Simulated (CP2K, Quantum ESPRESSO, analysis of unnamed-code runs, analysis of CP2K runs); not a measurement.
# Levels of Ba_Br (site 1) in BaBr2 (Pnma), rung by rung (CP2K), part 2 of 2

Question: at which Fermi levels does Ba_Br (site 1) in BaBr2 (Pnma) change its charge, and how much of the answer depends on the basis and the functional? The model is a cell of 72 host atoms with 1 Br taken out and 1 Ba put in.

CP2K 2026.2; CP2K Gaussian and plane waves DFT, PBEsol, SR-DZVP basis, GTH potentials; charged supercells in a uniform background, point-charge correction with alignment at far sites; the defect is named by its starting site, which the atom put in leaves on relaxing, at some charges or all; energies and band edges count from a defect-free reference that was run again at each level.

So far. Step 2 (Band edges): The gap at this level is 4.40 eV. The plane-wave run of the sampling test gives 4.19 eV with the same functional, on its own k-points and positions; whether basis, potentials, k-points or positions make the difference was not traced.

## Step 3: Relaxing each charge state (continued)

Level of this step: CP2K Gaussian and plane waves DFT, PBEsol, SR-DZVP basis, GTH potentials; relaxation of all atoms of a defect supercell at fixed charge in a uniform background (CP2K).

Relaxation path:

```tsv
step	energy less that of the first step (eV)
0	0.0000
1	-1.7811
2	-2.5369
3	-3.0022
4	-3.1042
5	-3.2071
6	-3.2462
7	-3.2946
8	-3.3231
9	-3.3463
10	-3.3614
11	-3.3742
12	-3.3826
13	-3.3884
14	-3.3858
```

The atoms that moved most (Å):

```tsv
atom	dx	dy	dz	length
Br55	-0.823	-0.014	0.262	0.864
Ba49	0.218	-0.043	0.778	0.809
Ba15	-0.661	0.040	0.176	0.685
Ba52	0.152	0.533	-0.273	0.618
Ba40	0.096	-0.536	-0.248	0.599
Br56	-0.422	-0.420	-0.020	0.596
Br44	-0.439	0.383	0.003	0.583
Br6	0.177	0.495	-0.136	0.543
```

Neighbours of Ba60 at the end:

```tsv
atom	distance (Å)
Br56	3.265
Br44	3.266
Br18	3.284
Br6	3.288
Br55	3.321
Br11	3.340
Br23	3.343
Ba49	3.880
```

Energies on the run's own zero. States near gap, by row:

```tsv
spin	k	band	energy (eV)	filled by count
both	0	284	2.483	1
both	0	285	2.487	1
both	0	286	2.529	1
both	0	287	2.569	1
both	0	288	2.598	1
both	0	289	6.663	0
both	0	290	6.686	0
both	0	291	6.879	0
both	0	292	6.94	0
```

The states that were run, at the zone centre alone, on 1 thread of Arm Neoverse V2, shared host:

```tsv
charge	moment (μB)	outcome	structures computed	largest displacement of a host atom from its site (Å)	lowest empty less highest filled level (eV)
+2	1	crashed	-	-	-
+3	0	converged	15	0.92	4.06
0	1	not converged	-	-	-
+1	0	converged	29	1.87	0.92
```

Against the host's sites the lattice moves most at charge +1 (1.87 Å); the smallest move among the states is 0.92 Å.

At charge +1 the atom put in ends 1.66 Å from where it was put, so the defect's name tells the start alone.

## Step 4: Corrections and levels

A charged cell interacts with its images and the background. The point-charge term, screened by the static dielectric constant, takes that out, and the potential far from the defect is aligned with the host's. Chemical potentials: Ba (bcc) and Br (solid Br2 (Cmce)), run alike.

By state, in eV; the first energy still holds the atoms taken out or put in:

```tsv
charge	moment (μB)	energy over the host, electrons at the valence top	point-charge term	potential shift at far sites	its spread	correction
+1	0	-325.793	0.128	0.079	0.102	0.208
+3	0	-333.818	1.155	0.018	0.108	1.210
```

Potentials at atomic sites for charge +1, some of the atoms; distances and the model charge refer to the site on which the defect was built:

```tsv
atom	distance from that site (Å)	potential less the host's (eV)	point-charge model (eV)
Ba52	3.474	0.121	-0.135
Br56	3.885	-0.281	-0.089
Br58	5.193	0.198	-0.034
Ba37	6.049	0.126	0.010
Br41	6.495	0.064	0.013
Ba39	7.247	0.252	0.060
Br31	7.626	-0.016	0.063
Br68	8.069	0.187	0.052
Br9	8.673	0.033	0.058
Br12	9.721	0.175	0.085
Br33	11.064	-0.027	0.090
```

Over the charge states the far sites scatter by a standard deviation of up to 0.11 eV about the model, a measure of how poorly the alignment is known.

Limit set by the element alone; other compounds of these elements are not counted. Chemical potentials from the elements' reference states: Ba 0.00 eV, Br -3.62 eV. Formation energies (Ba-rich), with the Fermi level at the valence top and at the conduction bottom (gap 4.40 eV):

```tsv
charge	at valence top (eV)	at conduction bottom (eV)	correction included (eV)
+3	-8.63	4.58	1.21
+1	-1.61	2.79	0.21
```

Fermi level (eV), lowest formation energy (eV) and a bar from the least value:
```
     0.00      -8.63 
     0.40      -7.43 ###
     0.80      -6.23 ######
     1.20      -5.03 #########
     1.60      -3.83 #############
     2.00      -2.63 ################
     2.40      -1.42 ###################
     2.80      -0.22 ######################
     3.20       0.98 #########################
     3.60       1.99 ############################
     4.00       2.39 #############################
     4.40       2.79 ##############################
```

Limit set by the element alone; other compounds of these elements are not counted. Chemical potentials from the elements' reference states: Br 0.00 eV, Ba -7.24 eV. Formation energies (Br-rich), with the Fermi level at the valence top and at the conduction bottom (gap 4.40 eV):

```tsv
charge	at valence top (eV)	at conduction bottom (eV)	correction included (eV)
+3	2.23	15.44	1.21
+1	9.25	13.65	0.21
```

```tsv
Fermi level (eV)	lowest formation energy (eV)
0.00	2.23
0.40	3.43
0.80	4.63
1.20	5.83
1.60	7.03
2.00	8.23
2.40	9.44
2.80	10.64
3.20	11.84
3.60	12.85
4.00	13.25
4.40	13.65
```

So at this level: (+3/+1) at 3.51 eV (4.01 without the correction), in a gap of 4.40 eV. Charge +2 was not obtained, so a level that spans it is only the mean of those that it hides. At the zone centre alone a defect band is sampled at one point, which in cells of this size can move these levels by tenths of an eV or more.

## Step 5: CP2K, HSE06, UZH-DZVP, ADMM, Γ

PBEsol makes the gap too small and spreads bound carriers. HSE06 mixes in exact exchange, which the auxiliary density matrix method (ADMM) makes affordable here, with the basis and potentials made for hybrids (UZH-DZVP); a short PBE run supplies the starting orbitals and screens the integrals. The structures are kept, so only the electrons respond.

defect.inp reads:

```
&GLOBAL
  PROJECT defect
  RUN_TYPE ENERGY
  PRINT_LEVEL LOW
&END GLOBAL
&FORCE_EVAL
  METHOD QS
  &DFT
    BASIS_SET_FILE_NAME BASIS_MOLOPT_UZH
    BASIS_SET_FILE_NAME BASIS_ADMM_UZH
    POTENTIAL_FILE_NAME POTENTIAL_UZH
    CHARGE 3
    &AUXILIARY_DENSITY_MATRIX_METHOD
      ADMM_TYPE ADMM2
      EXCH_CORRECTION_FUNC PBEX
    &END AUXILIARY_DENSITY_MATRIX_METHOD
    WFN_RESTART_FILE_NAME start-RESTART.wfn
    &MGRID
      CUTOFF 500
      REL_CUTOFF 45
      NGRIDS 5
    &END MGRID
    &QS
      METHOD GPW
      MIN_PAIR_LIST_RADIUS -1
      EPS_DEFAULT 1.0E-10
    &END QS
    &SCF
      SCF_GUESS RESTART
      EPS_SCF 1.0E-6
      MAX_SCF 16
      &OT ON
        MINIMIZER DIIS
        PRECONDITIONER FULL_SINGLE_INVERSE
        ENERGY_GAP 0.001
      &END OT
      &OUTER_SCF ON
        EPS_SCF 1.0E-6
        MAX_SCF 12
      &END OUTER_SCF
    &END SCF
    &XC
      &XC_FUNCTIONAL
        &HYB_GGA_XC_HSE06
        &END HYB_GGA_XC_HSE06
      &END XC_FUNCTIONAL
      &HF
        FRACTION 0.25
        &SCREENING
          EPS_SCHWARZ 1.0E-6
          SCREEN_ON_INITIAL_P T
        &END SCREENING
        &MEMORY
          MAX_MEMORY 1265
        &END MEMORY
        &INTERACTION_POTENTIAL
          POTENTIAL_TYPE SHORTRANGE
          OMEGA 0.11
        &END INTERACTION_POTENTIAL
      &END HF
    &END XC
    &PRINT
      &MULLIKEN ON
        &EACH
          QS_SCF 0
          GEO_OPT 0
          CELL_OPT 0
          MD 0
        &END EACH
        ADD_LAST NUMERIC
      &END MULLIKEN
      &MO_CUBES ON
        NHOMO 8
        NLUMO 5
        WRITE_CUBE F
        &EACH
          QS_SCF 0
          GEO_OPT 0
          CELL_OPT 0
          MD 0
        &END EACH
        ADD_LAST NUMERIC
      &END MO_CUBES
      &E_DENSITY_CUBE ON
        STRIDE 2 2 2
        &EACH
          QS_SCF 0
          GEO_OPT 0
          CELL_OPT 0
          MD 0
        &END EACH
        ADD_LAST NUMERIC
      &END E_DENSITY_CUBE
      &V_HARTREE_CUBE ON
        STRIDE 2 2 2
        &EACH
          QS_SCF 0
          GEO_OPT 0
          CELL_OPT 0
          MD 0
        &END EACH
        ADD_LAST NUMERIC
      &END V_HARTREE_CUBE
    &END PRINT
  &END DFT
  &SUBSYS
    &CELL
      A 16.6756332000 0.0000000000 0.0000000000
      B 0.0000000000 15.0409719000 0.0000000000
      C 0.0000000000 0.0000000000 10.0433681000
      PERIODIC XYZ
    &END CELL
    &COORD
      Ba  2.1915090000 1.2311060000 8.8388960000
      Ba  6.1026650000 3.7992410000 1.3623020000
[... 8 atom lines left out ...]
      Br  7.3818320000 4.0771690000 4.5584000000
[... 11 atom lines left out ...]
      Br  7.3783220000 8.4568470000 4.5552770000
[... 20 atom lines left out ...]
      Br  11.8736610000 4.1486410000 6.6890640000
[... 10 atom lines left out ...]
      Br  11.8689330000 6.2681900000 3.5577480000
      Br  11.8717880000 8.3887940000 6.6828590000
[... 3 atom lines left out ...]
      Ba  9.5162570000 6.2676010000 5.9015310000
[... 11 atom lines left out ...]
      Br  9.4554770000 11.3100950000 5.7748090000
    &END COORD
    &KIND Ba
      BASIS_SET DZVP-MOLOPT-PBE0-GTH-q10
      POTENTIAL GTH-PBE0-q10
      BASIS_SET AUX_FIT admm-dz-q10
    &END KIND
    &KIND Br
      BASIS_SET DZVP-MOLOPT-PBE0-GTH-q7
      POTENTIAL GTH-PBE0-q7
      BASIS_SET AUX_FIT admm-dz-q7
    &END KIND
    &PRINT
      &ATOMIC_COORDINATES ON
      &END ATOMIC_COORDINATES
      &CELL ON
      &END CELL
    &END PRINT
  &END SUBSYS
  &PRINT
    &FORCES ON
    &END FORCES
  &END PRINT
&END FORCE_EVAL
```

start.inp reads:

```
&GLOBAL
  PROJECT start
  RUN_TYPE ENERGY
  PRINT_LEVEL LOW
&END GLOBAL
&FORCE_EVAL
  METHOD QS
  &DFT
    BASIS_SET_FILE_NAME BASIS_MOLOPT_UZH
    BASIS_SET_FILE_NAME BASIS_ADMM_UZH
    POTENTIAL_FILE_NAME POTENTIAL_UZH
    CHARGE 3
    &MGRID
      CUTOFF 500
      REL_CUTOFF 45
      NGRIDS 5
    &END MGRID
    &QS
      METHOD GPW
      EPS_DEFAULT 1.0E-10
    &END QS
    &SCF
      SCF_GUESS ATOMIC
      EPS_SCF 1.0E-4
      MAX_SCF 16
      &OT ON
        MINIMIZER DIIS
        PRECONDITIONER FULL_ALL
        ENERGY_GAP 0.001
      &END OT
      &OUTER_SCF ON
        EPS_SCF 1.0E-4
        MAX_SCF 12
      &END OUTER_SCF
    &END SCF
    &XC
      &XC_FUNCTIONAL PBE
      &END XC_FUNCTIONAL
    &END XC
    &PRINT
      &MULLIKEN ON
        &EACH
          QS_SCF 0
          GEO_OPT 0
          CELL_OPT 0
          MD 0
        &END EACH
        ADD_LAST NUMERIC
      &END MULLIKEN
      &MO_CUBES ON
        NHOMO 8
        NLUMO 5
        WRITE_CUBE F
        &EACH
          QS_SCF 0
          GEO_OPT 0
          CELL_OPT 0
          MD 0
        &END EACH
        ADD_LAST NUMERIC
      &END MO_CUBES
    &END PRINT
  &END DFT
  &SUBSYS
    &CELL
      A 16.6756332000 0.0000000000 0.0000000000
      B 0.0000000000 15.0409719000 0.0000000000
      C 0.0000000000 0.0000000000 10.0433681000
      PERIODIC XYZ
    &END CELL
    &COORD
      Ba  2.1915090000 1.2311060000 8.8388960000
      Ba  6.1026650000 3.7992410000 1.3623020000
[... 8 atom lines left out ...]
      Br  7.3818320000 4.0771690000 4.5584000000
[... 11 atom lines left out ...]
      Br  7.3783220000 8.4568470000 4.5552770000
[... 20 atom lines left out ...]
      Br  11.8736610000 4.1486410000 6.6890640000
[... 10 atom lines left out ...]
      Br  11.8689330000 6.2681900000 3.5577480000
      Br  11.8717880000 8.3887940000 6.6828590000
[... 3 atom lines left out ...]
      Ba  9.5162570000 6.2676010000 5.9015310000
[... 11 atom lines left out ...]
      Br  9.4554770000 11.3100950000 5.7748090000
    &END COORD
    &KIND Ba
      BASIS_SET DZVP-MOLOPT-PBE0-GTH-q10
      POTENTIAL GTH-PBE0-q10
    &END KIND
    &KIND Br
      BASIS_SET DZVP-MOLOPT-PBE0-GTH-q7
      POTENTIAL GTH-PBE0-q7
    &END KIND
    &PRINT
      &ATOMIC_COORDINATES ON
      &END ATOMIC_COORDINATES
      &CELL ON
      &END CELL
    &END PRINT
  &END SUBSYS
  &PRINT
    &FORCES ON
    &END FORCES
  &END PRINT
&END FORCE_EVAL
```

On the command line:

```bash
OMP_NUM_THREADS=1 cp2k.psmp -i start.inp -o start.out
OMP_NUM_THREADS=1 cp2k.psmp -i defect.inp -o defect.out
```

Numbers of over 12 decimals in the logs are rounded to 6 here.

The program printed:

```text
CP2K| version string:                                       CP2K version 2026.2
 CP2K| Input file name                                                defect.inp

[...]
GLOBAL| Basis set file name                                    BASIS_MOLOPT_UZH
 GLOBAL| Potential file name                                       POTENTIAL_UZH
[...]
GLOBAL| Project name                                                     defect
 GLOBAL| Run type                                                         ENERGY
[...]
GLOBAL| Total number of message passing processes                             1
 GLOBAL| Number of threads for this process                                    1
[...]
CELL| Volume [angstrom^3]:                                          2519.054792
 CELL| Vector a [angstrom]:      16.676     0.000     0.000   |a| =    16.675633
 CELL| Vector b [angstrom]:       0.000    15.041     0.000   |b| =    15.040972
 CELL| Vector c [angstrom]:       0.000     0.000    10.043   |c| =    10.043368
 CELL| Angle (b,c), alpha [degree]:                                    90.000000
 CELL| Angle (a,c), beta  [degree]:                                    90.000000
 CELL| Angle (a,b), gamma [degree]:                                    90.000000
 CELL| Numerically orthorhombic:                                             YES
 CELL| Periodicity                                                           XYZ

[...]
TOTAL NUMBERS AND MAXIMUM NUMBERS

  Total number of            - Atomic kinds:                                   2
                             - Atoms:                                         72
                             - Shell sets:                                    72
[...]
Hartree-Fock Exchange energy:                               -40.351134

  Total energy:                                             -1275.814687

  outer SCF iter =    1 RMS gradient =   0.56E-06 energy =      -1275.8146871302
  outer SCF loop converged in   1 iterations or   10 steps

 The electron density is written in Cube    file format to the file:

 defect-ELECTRON_DENSITY-1_0.cube

 !-----------------------------------------------------------------------------!
                     Mulliken Population Analysis

 #  Atom  Element  Kind  Atomic population                           Net charge
       1     Ba       1          8.803513                              1.196487
       2     Ba       1          8.783033                              1.216967
       3     Ba       1          8.785471                              1.214529
[...]
71     Br       2          7.541064                             -0.541064
      72     Br       2          7.557482                             -0.557482
 # Total charge                            576.000000                  3.000000

 !-----------------------------------------------------------------------------!

  Eigenvalues of the occupied subspace spin            1
 ---------------------------------------------
      -0.97646205     -0.95661137     -0.95654474     -0.95515921
      -0.95115894     -0.95041471     -0.95024416     -0.94970849
      -0.94927329     -0.94912640     -0.94620886     -0.94608838
[...]
0.06264502      0.06440550      0.06555403      0.06716919
 Fermi Energy [eV] :    1.827767

  Using OT eigensolver for additional unoccupied orbitals spin            1
  Lowest Eigenvalues of the unoccupied subspace spin            1
 -----------------------------------------------------
 OT| Eigensolver reached convergence in 97 iterations
       0.23072554      0.23606729      0.24028865      0.25652472
       0.25978975

 HOMO - LUMO gap [eV] :    4.450594

 ENERGY| Total FORCE_EVAL ( QS ) energy [hartree]          -1275.814687
```

By state, in eV; the first energy still holds the atoms taken out or put in:

```tsv
charge	moment (μB)	energy over the host, electrons at the valence top	point-charge term	potential shift at far sites	its spread	correction
+1	0	-324.640	0.128	0.078	0.105	0.206
+3	0	-334.240	1.155	0.026	0.114	1.235
```

Against the first level the gap goes from 4.40 to 5.39 eV, and the level that moves most, (+3/+1), from 3.51 to 4.29 eV; counted from the conduction bottom it moves by 0.21 eV, so it follows the conduction band more closely, by this count alone (no common zero is set between the two levels of method).

## Step 6: Side by side

Gap and levels in eV, each above its own valence top:

```tsv
level of method	gap	(+3/+1)	runs
CP2K, PBEsol, SR-DZVP, Γ	4.40	3.51	relaxations
CP2K, HSE06, UZH-DZVP, ADMM, Γ	5.39	4.29	single points
```

## Step 7: Results

* gap of the host (CP2K, PBEsol): 4.40 eV
* gap with HSE06: 5.39 eV
* level (plus 3/plus 1), CP2K, PBEsol, SR-DZVP, Γ: 3.51 eV above the valence top
* level (plus 3/plus 1), CP2K, HSE06, UZH-DZVP, ADMM, Γ: 4.29 eV above the valence top

At the level trusted most (CP2K, HSE06, UZH-DZVP, ADMM, Γ) the charge changes at 4.29 eV (+3/+1) above the valence top, in a gap of 5.39 eV. Charge +2 was not obtained at that level, so a level that spans it is only the mean of the two that it hides, and no sign that this charge is unstable. HSE06, with its own basis and potentials, opens the gap by 0.99 eV, and the levels move by 0.77 eV against the valence top; a relaxation under the hybrid, not done here, would move them further. CP2K warns that the screened exchange reaches further than half the cell and that total energies may suffer; neither this nor the small auxiliary basis was tested against a larger cell or plane waves, so the hybrid's gap and levels are rough. Not obtained: charge +2 with moment 1 μB (crashed) and charge 0 with moment 1 μB (not converged). The formation energy turns negative for some Fermi levels (Ba-rich), which would push the Fermi level away from there. Only the charges +1 and +3 were placed; others may be stable too. Limits: sampling at the zone centre alone can move energies of charged and open-shell states by tenths of an eV or more in cells of this size; spin–orbit coupling, which can matter with heavy atoms, is left out.

[Logs are printed without paths, hosts, clocks, repeated set-up lines and the standing remarks that a program may print on its own settings, such as how far it seeks lower states.]

[Hosts, paths, dates, database ids (printed as entryN), source tags and the programs' standing remarks are cut or masked in the printed files.]

[For some hosts the program warned that the k-mesh of the response run may be too coarse for force constants and the static dielectric constant; such warnings are not shown here.]

[Charge tables in the logs are Mulliken or Hirshfeld populations, whose sizes and signs can differ; where basis functions stand at a vacancy, SIESTA counts their charge against the missing atom's valence.]

[In relaxation paths of CP2K, step 0 can be the structure after the first move, since the trajectory file begins there, and the last row can be the final structure solved once more.]

[This study's Quantum ESPRESSO runs used version 7.5.]
